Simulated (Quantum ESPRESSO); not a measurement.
# Grüneisen parameters and expansion of AlP (F-43m), part 2 of 8

Wanted: mode Grüneisen parameters of AlP and a free-energy fit over volumes.

Measurements to reproduce:
- heat capacity C_P per formula unit 42 J/mol/K and bulk modulus 86 GPa near room temperature (given in “High-Throughput Prediction of Finite-Temperature Properties using the Quasi-Harmonic Approximation”, 2016, arXiv:1603.06924)

Quantum ESPRESSO 7.5; DFT LDA, scalar-relativistic, plane waves, GBRV ultrasoft pseudopotentials.

So far. Step 2 (A first coarse run): The start is under -0.86 GPa at this level and looks like an insulator or semiconductor on this mesh.

The database entry behind the starting cell differs from later determinations by our own check (0.1 to 0.3 % short, probably kX units), so it need not match the best structure at ambient conditions.

## Step 3: Finding the static equilibrium

Phonons are second derivatives about a minimum, so cell and atoms are relaxed first, inside the symmetry of the start.

relax.in reads:

```
 &control
    calculation='vc-relax',
    prefix='x',
    outdir='./tmp',
    pseudo_dir='./pseudo',
    tprnfor=.true.,
    tstress=.true.,
    forc_conv_thr=2.0d-05,
    etot_conv_thr=1.0d-07,
    nstep=40,
 /
 &system
    ibrav=0,
    nat=2,
    ntyp=2,
    ecutwfc=40.0,
    ecutrho=240.0,
    occupations='fixed',
    nbnd=6,
 /
 &electrons
    conv_thr=1.0d-11,
    mixing_beta=0.7,
    electron_maxstep=100,
 /
 &ions
 /
 &cell
    press_conv_thr=0.1,
 /
ATOMIC_SPECIES
 Al     26.9815  Al.upf
 P      30.9738  P.upf
CELL_PARAMETERS angstrom
     0.000000000    2.725500000    2.725500000
     2.725500000    0.000000000    2.725500000
     2.725500000    2.725500000    0.000000000
ATOMIC_POSITIONS crystal
 Al     0.000000000   0.000000000   0.000000000
 P      0.250000000   0.250000000   0.250000000
K_POINTS automatic
 8 8 8 0 0 0
```

The run is started by

```sh
$ OMP_NUM_THREADS=1 mpirun -n 8 pw.x -nk 8 -in relax.in > relax.out
```

The log of the run:

```text
[banner, memory and clock lines left out]
Program PWSCF v.7.5

     Message from routine setup:
     using ibrav=0 with symmetry is DISCOURAGED, use correct ibrav instead

     G-vector sticks info

     bravais-lattice index     =            0
     lattice parameter (alat)  =       7.2838  a.u.
     unit-cell volume          =     273.2531 (a.u.)^3
     number of atoms/cell      =            2
     number of atomic types    =            2
     number of electrons       =         8.00
     number of Kohn-Sham states=            6
     kinetic-energy cutoff     =      40.0000  Ry
     charge density cutoff     =     240.0000  Ry
     scf convergence threshold =      1.0E-11
     mixing beta               =       0.7000
     number of iterations used =            8  plain     mixing
     energy convergence thresh.=      1.0E-07
     force convergence thresh. =      2.0E-05
     press convergence thresh. =      1.0E-01
     Exchange-correlation=  SLA  PZ   NOGX NOGC
                           (   1   1   0   0   0   0   0)
     nstep                     =           40

     celldm(1)=   7.283834  celldm(2)=   0.000000  celldm(3)=   0.000000
     celldm(4)=   0.000000  celldm(5)=   0.000000  celldm(6)=   0.000000

     crystal axes: (cart. coord. in units of alat)
               a(1) = (   0.000000   0.707107   0.707107 )
               a(2) = (   0.707107   0.000000   0.707107 )
               a(3) = (   0.707107   0.707107   0.000000 )

     reciprocal axes: (cart. coord. in units 2 pi/alat)
               b(1) = ( -0.707107  0.707107  0.707107 )
               b(2) = (  0.707107 -0.707107  0.707107 )
               b(3) = (  0.707107  0.707107 -0.707107 )

     PseudoPot. # 1 for Al read from file:
     ./pseudo/Al.upf
     Pseudo is Ultrasoft + core correction, Zval =  3.0
     Using radial grid of  893 points,  3 beta functions with:
                l(1) =   0
                l(2) =   1
                l(3) =   2
     Q(r) pseudized with  8 coefficients,  rinner =    0.900   0.900   0.900
                                                       0.900   0.900

     PseudoPot. # 2 for P  read from file:
     ./pseudo/P.upf
     Pseudo is Ultrasoft + core correction, Zval =  5.0
     Using radial grid of  903 points,  6 beta functions with:
                l(1) =   0
                l(2) =   0
                l(3) =   1
                l(4) =   1
                l(5) =   2
                l(6) =   2
     Q(r) pseudized with  8 coefficients,  rinner =    1.300   1.300   1.300
                                                       1.300   1.300

     atomic species   valence    mass     pseudopotential
     Al                3.00    26.98150     Al( 1.00)
     P                 5.00    30.97380     P ( 1.00)

     24 Sym. Ops. (no inversion) found

   Cartesian axes

     site n.     atom                  positions (alat units)
         1        Al     tau(   1) = (   0.0000000   0.0000000   0.0000000  )
         2        P      tau(   2) = (   0.3535534   0.3535534   0.3535534  )

     number of k points=    29
                       cart. coord. in units 2pi/alat
        k(    1) = (   0.0000000   0.0000000   0.0000000), wk =   0.0039062
        k(    2) = (   0.0883883   0.0883883  -0.0883883), wk =   0.0312500
        k(    3) = (   0.1767767   0.1767767  -0.1767767), wk =   0.0312500
        k(    4) = (   0.2651650   0.2651650  -0.2651650), wk =   0.0312500
        k(    5) = (  -0.3535534  -0.3535534   0.3535534), wk =   0.0156250
        k(    6) = (   0.1767767   0.0000000   0.0000000), wk =   0.0234375
        k(    7) = (   0.2651650   0.0883883  -0.0883883), wk =   0.0937500
        k(    8) = (   0.3535534   0.1767767  -0.1767767), wk =   0.0937500
        k(    9) = (  -0.2651650  -0.4419417   0.4419417), wk =   0.0937500
        k(   10) = (  -0.1767767  -0.3535534   0.3535534), wk =   0.0937500
        k(   11) = (  -0.0883883  -0.2651650   0.2651650), wk =   0.0937500
        k(   12) = (   0.0000000  -0.1767767   0.1767767), wk =   0.0468750
        k(   13) = (   0.3535534   0.0000000   0.0000000), wk =   0.0234375
        k(   14) = (   0.4419417   0.0883883  -0.0883883), wk =   0.0937500
        k(   15) = (  -0.1767767  -0.5303301   0.5303301), wk =   0.0937500
        k(   16) = (  -0.0883883  -0.4419417   0.4419417), wk =   0.0937500
[...]
Dense  grid:    17153 G-vectors     FFT dimensions: (  36,  36,  36)

     Smooth grid:     9377 G-vectors     FFT dimensions: (  30,  30,  30)

     Initial potential from superposition of free atoms

     starting charge       7.9977, renormalised to       8.0000
     Starting wfcs are    8 randomized atomic wfcs

     per-process dynamical memory:    19.7 Mb

     Self-consistent Calculation

     iteration #  1     ecut=    40.00 Ry     beta= 0.70
     Davidson diagonalization with overlap
     ethr =  1.00E-02,  avg # of iterations =  3.3

     total energy              =     -22.27092023 Ry
     estimated scf accuracy    <       0.09284586 Ry

     iteration #  2     ecut=    40.00 Ry     beta= 0.70
     Davidson diagonalization with overlap
     ethr =  1.16E-03,  avg # of iterations =  2.1

     total energy              =     -22.29061927 Ry
     estimated scf accuracy    <       0.01506016 Ry

     iteration #  3     ecut=    40.00 Ry     beta= 0.70
     Davidson diagonalization with overlap
     ethr =  1.88E-04,  avg # of iterations =  2.5

     total energy              =     -22.29319368 Ry
     estimated scf accuracy    <       0.00042832 Ry

     iteration #  4     ecut=    40.00 Ry     beta= 0.70
     Davidson diagonalization with overlap
     ethr =  5.35E-06,  avg # of iterations =  6.2

     total energy              =     -22.29322683 Ry
     estimated scf accuracy    <       0.00004366 Ry

     iteration #  5     ecut=    40.00 Ry     beta= 0.70
     Davidson diagonalization with overlap
     ethr =  5.46E-07,  avg # of iterations =  4.3

     total energy              =     -22.29324448 Ry
     estimated scf accuracy    <       0.00000104 Ry

     iteration #  6     ecut=    40.00 Ry     beta= 0.70
     Davidson diagonalization with overlap
     ethr =  1.30E-08,  avg # of iterations =  5.6

     total energy              =     -22.29324852 Ry
     estimated scf accuracy    <       0.00000003 Ry

     iteration #  7     ecut=    40.00 Ry     beta= 0.70
     Davidson diagonalization with overlap
     ethr =  3.30E-10,  avg # of iterations =  4.8

     total energy              =     -22.29324855 Ry
     estimated scf accuracy    <       0.00000001 Ry

     iteration #  8     ecut=    40.00 Ry     beta= 0.70
[...]
a(3) = (   0.704701   0.704701  -0.000000 )

     reciprocal axes: (cart. coord. in units 2 pi/alat)
               b(1) = ( -0.709520  0.709520  0.709520 )
               b(2) = (  0.709520 -0.709520  0.709520 )
               b(3) = (  0.709520  0.709520 -0.709520 )

     PseudoPot. # 1 for Al read from file:
     ./pseudo/Al.upf
     Pseudo is Ultrasoft + core correction, Zval =  3.0
     Using radial grid of  893 points,  3 beta functions with:
                l(1) =   0
                l(2) =   1
                l(3) =   2
     Q(r) pseudized with  8 coefficients,  rinner =    0.900   0.900   0.900
                                                       0.900   0.900

     PseudoPot. # 2 for P  read from file:
     ./pseudo/P.upf
     Pseudo is Ultrasoft + core correction, Zval =  5.0
     Using radial grid of  903 points,  6 beta functions with:
                l(1) =   0
                l(2) =   0
                l(3) =   1
                l(4) =   1
                l(5) =   2
                l(6) =   2
     Q(r) pseudized with  8 coefficients,  rinner =    1.300   1.300   1.300
                                                       1.300   1.300

     atomic species   valence    mass     pseudopotential
     Al                3.00    26.98150     Al( 1.00)
     P                 5.00    30.97380     P ( 1.00)

     24 Sym. Ops. (no inversion) found

   Cartesian axes

     site n.     atom                  positions (alat units)
         1        Al     tau(   1) = (   0.0000000  -0.0000000  -0.0000000  )
         2        P      tau(   2) = (   0.3523506   0.3523506   0.3523506  )

     number of k points=    29
                       cart. coord. in units 2pi/alat
[...]
k(   22) = (   0.3547602   0.1773801   0.0000000), wk =   0.0937500
        k(   23) = (  -0.2660702  -0.4434503   0.6208304), wk =   0.1875000
        k(   24) = (  -0.1773801  -0.3547602   0.5321404), wk =   0.0937500
        k(   25) = (  -0.1773801  -0.5321404   0.7095205), wk =   0.0937500
        k(   26) = (  -0.0886901  -0.4434503   0.6208304), wk =   0.1875000
        k(   27) = (   0.0000000  -0.3547602   0.5321404), wk =   0.0937500
        k(   28) = (  -0.7095205   0.1773801   0.0000000), wk =   0.0468750
        k(   29) = (  -0.7095205   0.3547602   0.0000000), wk =   0.0234375

     Dense  grid:    16889 G-vectors     FFT dimensions: (  36,  36,  36)

     Smooth grid:     9305 G-vectors     FFT dimensions: (  30,  30,  30)

     Initial potential from superposition of free atoms

     starting charge       7.9977, renormalised to       8.0000
     Starting wfcs are    8 randomized atomic wfcs

     per-process dynamical memory:    28.9 Mb

     Self-consistent Calculation

[...]
total energy              =     -22.29331041 Ry
[...]
iteration #  4     ecut=    40.00 Ry     beta= 0.70
     Davidson diagonalization with overlap
     ethr =  4.14E-06,  avg # of iterations =  2.8

     total energy              =     -22.29332664 Ry
     estimated scf accuracy    <       0.00001366 Ry

     iteration #  5     ecut=    40.00 Ry     beta= 0.70
     Davidson diagonalization with overlap
     ethr =  1.71E-07,  avg # of iterations =  2.8

     total energy              =     -22.29333182 Ry
     estimated scf accuracy    <       0.00000010 Ry

     iteration #  6     ecut=    40.00 Ry     beta= 0.70
     Davidson diagonalization with overlap
     ethr =  1.21E-09,  avg # of iterations =  6.6

     total energy              =     -22.29333253 Ry
     estimated scf accuracy    <          7.4E-09 Ry

     iteration #  7     ecut=    40.00 Ry     beta= 0.70
     Davidson diagonalization with overlap
     ethr =  9.27E-11,  avg # of iterations =  2.8

     total energy              =     -22.29333254 Ry
     estimated scf accuracy    <          3.0E-10 Ry

     iteration #  8     ecut=    40.00 Ry     beta= 0.70
     Davidson diagonalization with overlap
     ethr =  3.77E-12,  avg # of iterations =  3.9

     total energy              =     -22.29333254 Ry
     estimated scf accuracy    <          1.3E-11 Ry

     iteration #  9     ecut=    40.00 Ry     beta= 0.70
     Davidson diagonalization with overlap
     ethr =  1.57E-13,  avg # of iterations =  3.2

     total energy              =     -22.29333254 Ry
     estimated scf accuracy    <          4.8E-13 Ry

     iteration # 10     ecut=    40.00 Ry     beta= 0.70
     Davidson diagonalization with overlap
     ethr =  1.00E-13,  avg # of iterations =  1.1

     total energy              =     -22.29333254 Ry
     estimated scf accuracy    <          1.2E-13 Ry

     iteration # 11     ecut=    40.00 Ry     beta= 0.70
     Davidson diagonalization with overlap
     ethr =  1.00E-13,  avg # of iterations =  1.0

     End of self-consistent calculation

          k = 0.0000 0.0000 0.0000 (  1139 PWs)   bands (ev):

[...]
k = 0.1774 0.1774-0.1774 (  1164 PWs)   bands (ev):

[...]
k = 0.2661 0.2661-0.2661 (  1155 PWs)   bands (ev):

[...]
k = 0.1774 0.0000-0.0000 (  1163 PWs)   bands (ev):

[...]
k = 0.2661 0.0887-0.0887 (  1160 PWs)   bands (ev):

[...]
k = 0.3548 0.1774-0.1774 (  1151 PWs)   bands (ev):

[...]
k = 0.3548 0.0000-0.0000 (  1174 PWs)   bands (ev):

[...]
k = 0.4435 0.0887-0.0887 (  1157 PWs)   bands (ev):

[...]
k =-0.0000-0.3548 0.3548 (  1159 PWs)   bands (ev):

[...]
k = 0.5321 0.0000-0.0000 (  1150 PWs)   bands (ev):

[...]
k =-0.0887-0.6208 0.6208 (  1150 PWs)   bands (ev):

[...]
k =-0.0000-0.5321 0.5321 (  1144 PWs)   bands (ev):

[...]
k =-0.7095-0.0000 0.0000 (  1162 PWs)   bands (ev):

[...]
k = 0.3548 0.1774 0.0000 (  1153 PWs)   bands (ev):

[...]
k =-0.2661-0.4435 0.6208 (  1150 PWs)   bands (ev):

[...]
k =-0.1774-0.3548 0.5321 (  1154 PWs)   bands (ev):

[...]
k =-0.1774-0.5321 0.7095 (  1171 PWs)   bands (ev):

    -4.6951   0.2748   2.3818   2.9098   7.8496   8.7654

          k =-0.0887-0.4435 0.6208 (  1157 PWs)   bands (ev):

    -4.3185  -0.0889   1.6756   2.7352   8.2485  10.1295

          k = 0.0000-0.3548 0.5321 (  1153 PWs)   bands (ev):

    -4.4488   0.0500   1.5169   3.0717   8.7189  10.5082

          k =-0.7095 0.1774 0.0000 (  1156 PWs)   bands (ev):

    -4.1988  -0.2844   2.2328   2.3762   7.5017   8.4374

          k =-0.7095 0.3548 0.0000 (  1144 PWs)   bands (ev):

    -4.1710  -0.0513   1.6903   2.0478   9.2061  10.8505

     highest occupied, lowest unoccupied level (ev):     4.9757    6.3904

!    total energy              =     -22.29333254 Ry
     estimated scf accuracy    <          4.3E-15 Ry

     The total energy is the sum of the following terms:
     one-electron contribution =       3.60792293 Ry
     hartree contribution      =       1.81926989 Ry
     xc contribution           =     -10.19218567 Ry
     ewald contribution        =     -17.52833969 Ry

     convergence has been achieved in  11 iterations

     Forces acting on atoms (cartesian axes, Ry/au):

     atom    1 type  1   force =     0.00000000    0.00000000    0.00000000
     atom    2 type  2   force =     0.00000000    0.00000000    0.00000000

     Total force =     0.000000     Total SCF correction =     0.000000

     Computing stress (Cartesian axis) and pressure

          total   stress  (Ry/bohr**3)                   (kbar)     P=       -0.01
  -0.00000004  -0.00000000   0.00000000           -0.01       -0.00        0.00
   0.00000000  -0.00000004   0.00000000            0.00       -0.01        0.00
  -0.00000000   0.00000000  -0.00000004           -0.00        0.00       -0.01

     XML data file, charge density, pseudopotentials, collected wavefunctions
```

Elapsed: 4.9 s, on 8 MPI ranks of Arm Neoverse V1, shared host; 39 s of CPU time.

Step by step:

| step | energy less that of the first step (eV) | largest force (eV/Å) | volume (Å³) |
| --- | --- | --- | --- |
| 1 | 0.0000 | 0.0000 | 40.49 |
| 2 | -0.0008 | 0.0000 | 40.31 |
| 3 | -0.0012 | 0.0000 | 40.08 |
| 4 | -0.0012 | 0.0000 | 40.08 |
| 5 | -0.0011 | 0.0000 | 40.08 |

| conventional cell, symmetrised | before | after | change |
| --- | --- | --- | --- |
| a (Å) | 5.451 | 5.432 | -0.3 % |
| b (Å) | 5.451 | 5.432 | -0.3 % |
| c (Å) | 5.451 | 5.432 | -0.3 % |
| volume (Å³/atom) | 20.25 | 20.04 | -1.0 % |

The relaxed structure:

```cif
data_structure
_symmetry_space_group_name_H-M 'P 1'
_symmetry_Int_Tables_number 1
_cell_length_a 3.8413
_cell_length_b 3.8413
_cell_length_c 3.8413
_cell_angle_alpha 60.000
_cell_angle_beta 60.000
_cell_angle_gamma 60.000
_cell_volume 40.08
loop_
_atom_site_label
_atom_site_type_symbol
_atom_site_fract_x
_atom_site_fract_y
_atom_site_fract_z
_atom_site_occupancy
Al1 Al 0.00000 0.00000 0.00000 1
P2 P 0.25000 0.25000 0.25000 1
```

Numbers from this step:

```
volume per atom   : 20.04 Å³
pressure          : -0.001 GPa
gap on the k-mesh : 1.415 eV
```

After the last step pw.x solved the final cell once more on a basis chosen for it, which moves the energy without moving the atoms.

(Part 2 of 8 ends here.)

[Logs are printed without paths, hosts, clocks, repeated set-up lines and the standing remarks that a program may print on its own settings, such as how far it seeks lower states.]

[Hosts, paths, dates, database ids (printed as entryN), source tags and the programs' standing remarks are cut or masked in the printed files.]

[A step with changed settings may run another functional than the one named; its input shows which.]

[Of the runs on displaced cells, only some may be shown.]
